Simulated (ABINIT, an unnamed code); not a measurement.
# LiBH4 (F-43m): one GW calculation in two programs, part 2 of 2

Wanted: a cross-check of GW on LiBH4 (F-43m) between programs and kinds of potentials.

ABINIT 10.8.3.22 (patched build) and the unnamed code; PBEsol and many-body steps on it, plane waves. Known limits of the many-body steps: not at the basis limit; coarse k mesh.

So far. Step 3 (Screening, 4×4×4 mesh, 61 bands, screening to 141.5 eV): Local fields lower ε∞ by 11 %. On a Γ-centred mesh this coarse the value itself is usually too large, while a short band sum pulls it down. Step 4 (ABINIT, norm-conserving, Godby-Needs plasmon pole): The gap on the mesh goes from 5.99 eV to 8.45 eV, a correction of +2.46 eV.

### Step 6. ABINIT, norm-conserving, contour deformation

This step: G0W0 on PBEsol, plane waves, norm-conserving pseudopotentials.

run.abi reads:

```
acell 3*1.0 Angstrom
rprim 
  0.000000000000 2.855319000000 2.855319000000
  2.855319000000 0.000000000000 2.855319000000
  2.855319000000 2.855319000000 -0.000000000000
ntypat 3
znucl 3 5 1
natom 6
typat 1 2 3 3 3 3
xred 
  0.000000000000 0.000000000000 0.000000000000
  0.500000000000 0.500000000000 0.500000000000
  0.376786667500 0.376786667500 0.376786667500
  0.869639997500 0.376786667500 0.376786667500
  0.376786667500 0.376786667500 0.869639997500
  0.376786667500 0.869639997500 0.376786667500
pp_dirpath "pseudos"
pseudos "Li.upf, B.upf, H.upf"
ecut 34
ngkpt 4 4 4
nshiftk 1
shiftk 0 0 0
kptopt 1
chksymbreak 0
istwfk *1
occopt 1
irdwfk 1
optdriver 4
nband 61
gwcalctyp 2
ecutsigx 34
symsigma 1
nkptgw 2
kptgw 
  0.0000000000 0.0000000000 0.0000000000
  0.5000000000 0.0000000000 0.0000000000
bdgw 
  3 9
  4 8
ecuteps 5.2
irdscr 1
indata_prefix "in"
outdata_prefix "out"
tmpdata_prefix "tmp"
```

Run with:

```bash
> abinit run.abi > log
```

Numbers of over 12 decimals in the logs are rounded to 6 here.

Output:

```text
.Version 10.8.3.22 of ABINIT. v10.8.2 released Aug 2026.

 Symmetries : space group F-4 3 m (#216); Bravais cF (face-center cubic)
[... echo of the input left out ...]
== DATASET  1 ==================================================================
-   mpi_nproc: 1, omp_nthreads: -1 (-1 if OMP is not activated)

--- !DatasetInfo
iteration_state: {dtset: 1, }
dimensions: {natom: 6, nkpt: 8, mband: 61, nsppol: 1, nspinor: 1, nspden: 1, mpw: 2996, }
cutoff_energies: {ecut:  34.0, pawecutdg:  -1.0, }
electrons: {nelect:   1.00000000E+01, charge:   0.00000000E+00, occopt:   1.00000000E+00, tsmear:   1.00000000E-02, }

 SIGMA: Calculation of the GW corrections

 Based on a program developped by R.W. Godby, V. Olevano, G. Onida, and L. Reining.
 Incorporated in ABINIT by V. Olevano, G.-M. Rignanese, and M. Torrent.
.Using double precision arithmetic ; gwpc =  8

[... cell and pseudopotentials left out ...]
--------------------------------------------------------------------------------

 ==== K-mesh for the wavefunctions ====
 Number of points in the irreducible wedge :     8
[... list of points left out ...]
 Together with 24 symmetry operations and time-reversal symmetry
 yields    64 points in the full Brillouin Zone.

 ==== Q-mesh for screening function ====
 Number of points in the irreducible wedge :     8
[... list of points left out ...]
 Together with 24 symmetry operations and time-reversal symmetry
 yields    64 points in the full Brillouin Zone.

 vcoul_init : cutoff-mode = AUXILIARY_FUNCTION
 q-points for optical limit:   1
     1)      0.000010    0.000020    0.000030
 setmesh: FFT mesh size selected  =    45x   45x   45
          total number of points  =        91125

 Number of electrons calculated from density =   10.0000; Expected =   10.0000
[...]
number of omega for Sigma on real axis              0
 max omega for Sigma on real axis  [eV]           0.00
 zcut for avoiding poles [eV]                     0.10

 EPSILON^-1 parameters (SCR file):
 dimension of the eps^-1 matrix on file            169
 dimension of the eps^-1 matrix used               169
 number of plane-waves for wavefunctions          2975
 number of bands                                    61
 number of q-points in IBZ                           8
 number of frequencies                              24
 number of real frequencies                         16
 number of imag frequencies                          8

 matrix elements of self-energy operator (all in [eV])

 Perturbative Calculation

--- !SelfEnergy_ee
iteration_state: {dtset: 1, }
kpoint     : [   0.000,    0.000,    0.000, ]
spin       : 1
KS_gap     :    7.219
QP_gap     :    9.850
Delta_QP_KS:    2.631
data: !SigmaeeData |
     Band     E0 <VxcDFT>   SigX SigC(E0)      Z dSigC/dE  Sig(E)    E-E0       E
        3  -1.929 -12.774 -16.783   2.160   0.790  -0.266 -14.235  -1.461  -3.390
        3   0.000   0.000   0.000   0.000   0.000   0.000   0.000   0.000   0.000
        4  -1.929 -12.774 -16.783   2.160   0.790  -0.266 -14.235  -1.461  -3.390
[...]
--- !SelfEnergy_ee
iteration_state: {dtset: 1, }
kpoint     : [   0.500,    0.000,    0.000, ]
spin       : 1
KS_gap     :    6.297
QP_gap     :    8.797
Delta_QP_KS:    2.499
data: !SigmaeeData |
     Band     E0 <VxcDFT>   SigX SigC(E0)      Z dSigC/dE  Sig(E)    E-E0       E
[...]
8   6.420  -7.795  -3.007  -3.384   0.835  -0.198  -6.622   1.172   7.593
        8   0.000   0.000   0.000  -0.003   0.000   0.000  -0.003  -0.003  -0.003

== END DATASET(S) ==============================================================
================================================================================

 -outvars: echo values of variables after computation  --------
           etotal      0.0000000000E+00
            nband          61
             nkpt           8
          spgroup         216
 [... the other variables as echoed above ...]

 Calculation completed.
```

Numbers from this step:

```yaml
g0w0_gap_on_the_points_computed: 8.466 eV
starting_gap_on_the_mesh: 5.992 eV
k_of_the_valence_top: 0, 0, 0
k_of_the_conduction_bottom: 0.5, 0, 0
z_at_the_valence_top: 0.79
z_at_the_conduction_bottom: 0.834
least_direct_g0w0_gap_on_the_computed_points: 8.797 eV
```

Against G0W0 in ABINIT (4×4×4 mesh, 61 bands, screening to 141.5 eV, Godby-Needs plasmon pole), the gap moves by +0.012 eV.

### Step 7. The unnamed code, norm-conserving, Godby-Needs plasmon pole

This step: unnamed code; G0W0 on PBEsol, plane waves, norm-conserving pseudopotentials.

Now the one-shot GW correction: screening in the RPA, then the self-energy of the levels asked for.

input.yaml reads:

```yaml
crystal:
  lattice:
    - [0.0, 2.855319, 2.855319]
    - [2.855319, 0.0, 2.855319]
    - [2.855319, 2.855319, 0.0]
  atoms:
    - { symbol: Li, position: [0.0, 0.0, 0.0] }
    - { symbol: B, position: [0.5, 0.5, 0.5] }
    - { symbol: H, position: [0.3767866675, 0.3767866675, 0.3767866675] }
    - { symbol: H, position: [0.8696399975, 0.3767866675, 0.3767866675] }
    - { symbol: H, position: [0.3767866675, 0.3767866675, 0.8696399975] }
    - { symbol: H, position: [0.3767866675, 0.8696399975, 0.3767866675] }
kpoints:
  mp_grid: { grid: [4, 4, 4] }
hamiltonian:
  xc: pbesol
  pseudopotentials: { kind: nc, accuracy: standard }
scf:
  occupations: { method: fixed }
gw:
  n_empty_bands: 56
  ecut_chi: 141.5
  qp_bands: [v2, c2]
  qp_kpoints: [[0.0, 0.0, 0.0], [0.5, 0.0, 0.0]]
  screening: { model: godby_needs }
  pair_densities: pseudo
  plasmon_pole_fit_frequency: 17.2092
basis:
  ecutwfc: 925.19
```

Run with:

```bash
> dft run input.yaml --threads 1 --pin off --max-ram 1382MiB --backend cpu --events-out ev --progress --plain --runs-dir out
```

Output:

```text
Warning: basis.ecutwfc = 925.19 eV is below the records' recommended 1034.032677 eV, and the density's cutoff is lower with it unless basis.ecutrho_ratio is high enough to keep the records' density cutoff: compare with a run at a higher cutoff
Engine: dft, aarch64-unknown-linux-gnu
Pseudopotentials: kind: nc
Pseudopotential: Li, nc, valence charge 3, recommended cutoff 1006.821291 eV (normal), Li.nc.paw (PseudoDojo's, or run here from an input of PseudoDojo's; its table is named by hamiltonian.pseudopotentials.accuracy)
Pseudopotential: B, nc, valence charge 3, recommended cutoff 1034.032677 eV (normal), B.nc.paw (PseudoDojo's, or run here from an input of PseudoDojo's; its table is named by hamiltonian.pseudopotentials.accuracy)
Pseudopotential: H, nc, valence charge 1, recommended cutoff 979.609905 eV (normal), H.nc.paw (PseudoDojo's, or run here from an input of PseudoDojo's; its table is named by hamiltonian.pseudopotentials.accuracy)
Functional definition: PBEsol
  exchange = pbesol_x
  correlation = pbesol_c
Crystal: 6 atoms, lattice volume = 46.558 Å³
Basis set: ecut = 925.19 eV, 2975 PW (Γ)
Bands: 11, of which v1, the nominal top of the filled ones, is band 5 counted from 1 (4 counted from 0)
Symmetry: 24 space group operations
Space group: F-43m (ITA 216), of the structure as read, at distance tolerance 3.6e-5 Å
k-points: 8 of 64 (time reversal used)
Non-local potential: Li, projectors of the file, l = 0: 2, l = 1: 2
Non-local potential: B, projectors of the file, l = 0: 2, l = 1: 2
Non-local potential: H, projectors of the file, l = 0: 2, l = 1: 1
Initial density: superposition of atomic densities (chi_scale 0.1, normalization cell, long waves kept (reshape's long-wave potential 0.00 eV rms))
Initial wavefunctions: pseudopotential atomic-orbital guess
Functional: x = pbesol(κ = 0.804, μ = 0.123457), c = pbesol(β = 0.046)
SCF iter   1: F=—  HF=-340.875692 eV  |F-HF|=—  |Δ(HF+E_count)|=         —  Δρ=9.96e-2  dr2=5.93e0  ethr=3.10e-3  ⟨swp⟩=6.0  Hψ=529  notcnv=0  defer=25
preconditioner: auto → none  [insulator: Δε(μ)=7.501 eV  Ē_g=13.790 eV  n_scr=8 (ndim 8)  ℏωp=15.4 eV  f_vac=0.000  ε∞_Penn≈2.2]
SCF iter   2: F=—  HF=-338.862457 eV  |F-HF|=—  |Δ(HF+E_count)|=    2.01e0  Δρ=3.56e-2  dr2=4.01e-1  ethr=3.10e-3  ⟨swp⟩=3.0  Hψ=247  notcnv=0  defer=21
SCF iter   3: F=—  HF=-338.746084 eV  |F-HF|=—  |Δ(HF+E_count)|=   1.16e-1  Δρ=1.02e-2  dr2=3.66e-2  ethr=3.10e-3  ⟨swp⟩=2.5  Hψ=119  notcnv=0  defer=26
SCF iter   4: F=—  HF=-338.738104 eV  |F-HF|=—  |Δ(HF+E_count)|=   7.98e-3  Δρ=9.77e-4  dr2=3.21e-4  ethr=3.66e-4  ⟨swp⟩=3.0  Hψ=130  notcnv=0  defer=28
SCF iter   5: F=—  HF=-338.738330 eV  |F-HF|=—  |Δ(HF+E_count)|=   2.26e-4  Δρ=9.85e-5  dr2=3.65e-6  ethr=3.21e-6  ⟨swp⟩=2.4  Hψ=129  notcnv=0  defer=28
SCF iter   6: F=-338.738335 eV  HF=-338.738335 eV  |F-HF|=5.78e-8  |Δ(HF+E_count)|=   4.90e-6  Δρ=1.46e-5  dr2=5.36e-8  ethr=1.00e-9  ⟨swp⟩=8.9  Hψ=654  notcnv=0
SCF 1 converged in 6 iterations: F = -338.738335 eV  dr2 = 5.36e-8
NSCF: frozen V_eff on 8 k-points
G₀W₀ screening: q 1/8
[... further progress lines ...]
NSCF: frozen V_eff on 1 k-points
SCF converged after 6 iterations
Free energy (F): -338.738335 eV
Harris-Foulkes:  -338.738335 eV  (|F-HF|=5.78e-8)
Internal energy: -338.738335 eV  (E = F + TS)
E sigma→0 (E₀):  -338.738335 eV
Fermi energy:    -1.299101 eV
--- Per-component energies (eV) ---
  E_band       = -121.412686
  E_kinetic    = 257.971832
  E_local      = -254.624858  (includes V_loc(G=0)·N_el)
  E_nonlocal   = -131.943763
  E_hartree    = 76.813130
  E_xc         = -115.685910
  E_vxc        = -146.442047  (∫ρ·V_xc dr)
  E_ewald      = -171.268767
  E_smearing   = -0.000000  (= −TS)
  E_closure    = 0.000000  (closes the sum)
  Σ components = -338.738335   (vs F -338.738335, Δ=0.00e0)
--- Band table (eV; the first three rows and the last of 8) ---
  k-point 0: bands = [... 1 lower, -9.0976, -1.2991, -1.2991, -1.2991, 5.9188, 7.5016, 7.5016, 7.5016, ... 2 higher]
  k-point 1: bands = [... 1 lower, -8.5953, -2.8529, -1.4597, -1.4597, 5.4686, 7.5600, 7.5600, 7.7376, ... 2 higher]
  k-point 2: bands = [... 1 lower, -7.8310, -4.4218, -1.6043, -1.6043, 4.6919, 7.0479, 7.0479, 9.5708, ... 2 higher]
  k-point 7: bands = [... 1 lower, -7.1446, -4.6818, -2.6652, -2.2917, 6.4363, 6.8058, 7.6728, 8.0175, ... 2 higher]
--- G₀W₀: ω_p = 17.2092 eV, 64 q-points, 56 empty bands' worth ---
  eigenvalues of the whole cell's RPA ε∞ on this k-mesh (on a slab, of 1 + 4πα/V) = 2.8971, 2.8971, 2.8971; static W/v taken at q = 0 is 0.345174
  GN-PPA: 308120/2000725 pairs with Re ω̃² < 0 across q-mesh
  bands read: the sum over 61 bands ends inside a degenerate multiplet in 1 slot, whose members it reads at an even weight; the widest, k=0: bands 61 to 63 (counted from 1) at 1/3 each
    ik  band        ε_KS         Σx   Σc(E_QP)       V_xc       Z   E_QP_lin       E_QP  E_QP is
     0     4     -1.2991   -16.8959     2.6264   -12.7734  0.7947    -2.8139    -2.7952  root
     0     5     -1.2991   -16.8959     2.6264   -12.7734  0.7947    -2.8139    -2.7952  root
     0     6      5.9188    -5.0467    -3.8131    -9.9982  0.8202     7.0672     7.0572  root
     0     7      7.5016    -3.9081    -3.6779    -8.8046  0.8326     8.7318     8.7202  root
     2     4     -1.6043   -16.7843     2.6807   -12.5798  0.7937    -3.1479    -3.1279  root
     2     5     -1.6043   -16.7843     2.6807   -12.5798  0.7937    -3.1479    -3.1279  root
     2     6      4.6919    -4.1709    -3.3689    -8.5214  0.8363     5.6802     5.6736  root
     2     7      7.0479    -3.0070    -3.6444    -7.7950  0.8395     8.2016     8.1914  root
```

Elapsed: 8.9 s, on 1 thread; peak memory 0.35 GiB.

Numbers from this step:

* G0W0 gap on the points computed: 8.469 eV
* starting gap on the mesh: 5.991 eV
* Z at the valence top: 0.7947
* Z at the conduction bottom: 0.8363
* k of the valence top: 0, 0, 0
* k of the conduction bottom: 0, 0, -0.5
* gap by the linearised equation: 8.494 eV

Against G0W0 in ABINIT (4×4×4 mesh, 61 bands, screening to 141.5 eV, Godby-Needs plasmon pole), the gap moves by +0.015 eV.

### Step 8. The unnamed code, PAW, contour deformation

This step: G0W0 on PBEsol, plane waves, PAW.

input.yaml, as its differences from that of step 7:

```diff
@@ -16,3 +16,2 @@
   xc: pbesol
-  pseudopotentials: { kind: nc, accuracy: standard }
 scf:
@@ -24,6 +23,2 @@
   qp_kpoints: [[0.0, 0.0, 0.0], [0.5, 0.0, 0.0]]
-  screening: { model: godby_needs }
-  pair_densities: pseudo
-  plasmon_pole_fit_frequency: 17.2092
-basis:
-  ecutwfc: 925.19
+  screening: { model: contour_deformation }
```

Output:

```text
[...]
Crystal: 6 atoms, lattice volume = 46.558 Å³
Basis set: ecut = 420 eV, 941 PW (Γ)
Bands: 11, of which v1, the nominal top of the filled ones, is band 5 counted from 1 (4 counted from 0)
Symmetry: 24 space group operations
[...]
k-points: 8 of 64 (time reversal used)
[...]
SCF iter   1: F=—  HF=-419.828189 eV  |F-HF|=—  |Δ(HF+E_count)|=         —  Δρ=7.79e-3  dr2=2.80e-2  ethr=1.77e-3  ⟨swp⟩=4.0  Hψ=434  notcnv=0  defer=27
[...]
SCF iter   6: F=-419.819116 eV  HF=-419.819116 eV  |F-HF|=1.63e-9  |Δ(HF+E_count)|=   1.00e-7  Δρ=1.28e-6  dr2=6.47e-10  ethr=4.72e-10  ⟨swp⟩=5.9  Hψ=478  notcnv=0
SCF 1 converged in 6 iterations: F = -419.819116 eV  dr2 = 6.47e-10
[...]
NSCF: frozen V_eff on 8 k-points
G₀W₀ screening: q 1/8
[... further progress lines ...]
[...]
SCF converged after 6 iterations
Free energy (F): -419.819116 eV
[...]
Internal energy: -419.819116 eV  (E = F + TS)
E sigma→0 (E₀):  -419.819116 eV
Fermi energy:    -1.260395 eV
[...]
--- Band table (eV; the first three rows and the last of 8) ---
  k-point 0: bands = [... 1 lower, -9.0555, -1.2604, -1.2604, -1.2604, 5.9553, 7.5340, 7.5340, 7.5340, ... 2 higher]
  k-point 1: bands = [... 1 lower, -8.5528, -2.8139, -1.4206, -1.4206, 5.5040, 7.5931, 7.5931, 7.7733, ... 2 higher]
  k-point 2: bands = [... 1 lower, -7.7875, -4.3832, -1.5652, -1.5652, 4.7274, 7.0812, 7.0812, 9.6061, ... 2 higher]
  k-point 7: bands = [... 1 lower, -7.1003, -4.6432, -2.6257, -2.2525, 6.4696, 6.8387, 7.7083, 8.0520, ... 2 higher]
--- G₀W₀: contour deformation, 5 samples at zero and on the imaginary axis and 2 off it, 64 q-points, 56 empty bands' worth ---
[...]
0     4     -1.2604   -17.1053     2.5838   -13.0280  0.7905    -2.7786    -2.7538  root
     0     5     -1.2604   -17.1053     2.5838   -13.0280  0.7905    -2.7786    -2.7538  root
     0     6      5.9553    -6.0342    -3.8167   -11.0327  0.8180     7.1509     7.1371  root
     0     7      7.5340    -3.9558    -3.7090    -8.8630  0.8274     8.7470     8.7321  root
     2     4     -1.5652   -16.9834     2.6419   -12.8222  0.7889    -3.1109    -3.0844  root
     2     5     -1.5652   -16.9834     2.6419   -12.8222  0.7889    -3.1109    -3.0844  root
     2     6      4.7274    -4.4988    -3.3827    -8.8687  0.8341     5.7228     5.7145  root
     2     7      7.0812    -3.0177    -3.6677    -7.8100  0.8347     8.2185     8.2057  root
```

The job ended after 4.8 s (1 thread; peak memory 0.27 GiB).

Numbers from this step:

```
G0W0 gap on the points computed : 8.468 eV
starting gap on the mesh        : 5.988 eV
Z at the valence top            : 0.7905
Z at the conduction bottom      : 0.8341
k of the valence top            : 0, 0, 0
k of the conduction bottom      : 0, 0, -0.5
gap by the linearised equation  : 8.501 eV
```

Against G0W0 in ABINIT (4×4×4 mesh, 61 bands, screening to 141.5 eV, contour deformation), the gap moves by +0.002 eV.

### Step 9. The unnamed code, norm-conserving, contour deformation

This step: G0W0 on PBEsol, plane waves, norm-conserving pseudopotentials.

input.yaml, as its differences from that of step 8:

```diff
@@ -16,2 +16,3 @@
   xc: pbesol
+  pseudopotentials: { kind: nc, accuracy: standard }
 scf:
@@ -24 +25,4 @@
   screening: { model: contour_deformation }
+  pair_densities: pseudo
+basis:
+  ecutwfc: 925.19
```

Output:

```text
[...]
Crystal: 6 atoms, lattice volume = 46.558 Å³
Basis set: ecut = 925.19 eV, 2975 PW (Γ)
Bands: 11, of which v1, the nominal top of the filled ones, is band 5 counted from 1 (4 counted from 0)
Symmetry: 24 space group operations
[...]
k-points: 8 of 64 (time reversal used)
[...]
0     6      5.9188    -5.0467    -3.8337    -9.9982  0.8169     7.0489     7.0366  root
     0     7      7.5016    -3.9081    -3.7049    -8.8046  0.8275     8.7078     8.6932  root
     2     4     -1.6043   -16.7843     2.6526   -12.5798  0.7888    -3.1837    -3.1560  root
     2     5     -1.6043   -16.7843     2.6526   -12.5798  0.7888    -3.1837    -3.1560  root
     2     6      4.6919    -4.1709    -3.3863    -8.5214  0.8339     5.6640     5.6561  root
     2     7      7.0479    -3.0070    -3.6657    -7.7950  0.8348     8.1828     8.1701  root
[key lines of the parts left out:]
SCF converged after 6 iterations
Free energy (F): -338.738335 eV
Fermi energy:    -1.299101 eV
```

Run time: 9.3 s. Hardware: 1 thread; peak memory 0.29 GiB.

This step gave:

```yaml
g0w0_gap_on_the_points_computed: 8.483 eV
starting_gap_on_the_mesh: 5.991 eV
k_of_the_valence_top: 0, 0, 0
k_of_the_conduction_bottom: 0, 0, -0.5
gap_by_the_linearised_equation: 8.517 eV
```

Against G0W0 in ABINIT (4×4×4 mesh, 61 bands, screening to 141.5 eV, contour deformation), the gap moves by +0.017 eV.

### Step 10. Side by side

Times are wall times on the hardware named with each run, good to a factor of about two.

```csv
run,mesh,bands,screening cutoff (eV),DFT gap (eV),gap on the mesh (eV),direct (eV),ε∞ used,time
"ABINIT, norm-conserving, Godby-Needs plasmon pole",4×4×4,61,141.5,5.992,8.454,8.789,2.90,-
"ABINIT, norm-conserving, contour deformation",4×4×4,61,141.5,5.992,8.466,8.797,2.90,-
"unnamed code, norm-conserving, Godby-Needs plasmon pole",4×4×4,61,141.5,5.991,8.469,-,2.90,8.9 s
"unnamed code, PAW, contour deformation",4×4×4,61,141.5,5.988,8.468,-,2.90,4.8 s
"unnamed code, norm-conserving, contour deformation",4×4×4,61,141.5,5.991,8.483,-,2.90,9.3 s
```

### Step 11. Results

```yaml
abinit_norm_conserving_godby_needs_plasmon_pole: 8.454 eV
abinit_norm_conserving_contour_deformation: 8.466 eV
dft_norm_conserving_godby_needs_plasmon_pole: 8.469 eV
dft_paw_contour_deformation: 8.468 eV
dft_norm_conserving_contour_deformation: 8.483 eV
known_limits: not at the basis limit; coarse k mesh
```

What this shows: unnamed code, norm-conserving, Godby-Needs plasmon pole lies +0.015 eV from ABINIT, norm-conserving, Godby-Needs plasmon pole; the starts differ by −0.001 eV and the shifts by +0.016 eV. The unnamed code solves the quasiparticle equation for its root while ABINIT linearises it; linearised, the unnamed code gives 8.494 eV, +0.040 eV from ABINIT. The unnamed code, PAW, contour deformation lies +0.002 eV from ABINIT, norm-conserving, contour deformation; the starts differ by −0.004 eV and the shifts by +0.007 eV. The unnamed code solves the quasiparticle equation for its root while ABINIT linearises it; linearised, the unnamed code gives 8.501 eV, +0.035 eV from ABINIT. The unnamed code, norm-conserving, contour deformation lies +0.017 eV from ABINIT, norm-conserving, contour deformation; the starts differ by −0.001 eV and the shifts by +0.018 eV. The unnamed code solves the quasiparticle equation for its root while ABINIT linearises it; linearised, the unnamed code gives 8.517 eV, +0.051 eV from ABINIT. Rows with PAW differ in potentials and in the treatment of core-valence exchange; only pairs with norm-conserving files and the same frequency model test the programs themselves. The unnamed code builds its density on the GW mesh itself and its time holds the whole chain; ABINIT read a density from a denser mesh. Bands and cutoff are finite, so the gap is not at the basis limit. The miss can reach some tenths of an eV and take either sign; the mesh is an error of its own. In the G0W0 runs levels were corrected at 2 k points alone, so a gap called «on the mesh» is the least over those, and an edge elsewhere would be missed. The 4×4×4 mesh is coarse for this cell (its supercell is 16 Å along the shortest edge). The RPA ε∞ on it, from the PBEsol start, is 2.90; such meshes misread the long-range screening, most where the gap is narrow.

[Paths, hosts, dates, memory and timing lines, banners, echoed tables and standing remarks are left out of the program output.]

[Logs are printed without paths, hosts, clocks, repeated set-up lines and the standing remarks that a program may print on its own settings, such as how far it seeks lower states.]

[Runs of the session that timed out or met a known fault of the program may be left out.]

[Hosts, paths, dates, database ids (printed as entryN), source tags and the programs' standing remarks are cut or masked in the printed files.]

[G0W0 gaps are taken among the corrected bands and points alone; a level outside them can change the order at an edge.]

[Where the unnamed code stands beside ABINIT at settings called matched, ABINIT's density can come from a denser mesh and the files from another edition; pairs whose starting gaps differed by over 0.03 eV were left out, so agreement reads better than it is.]
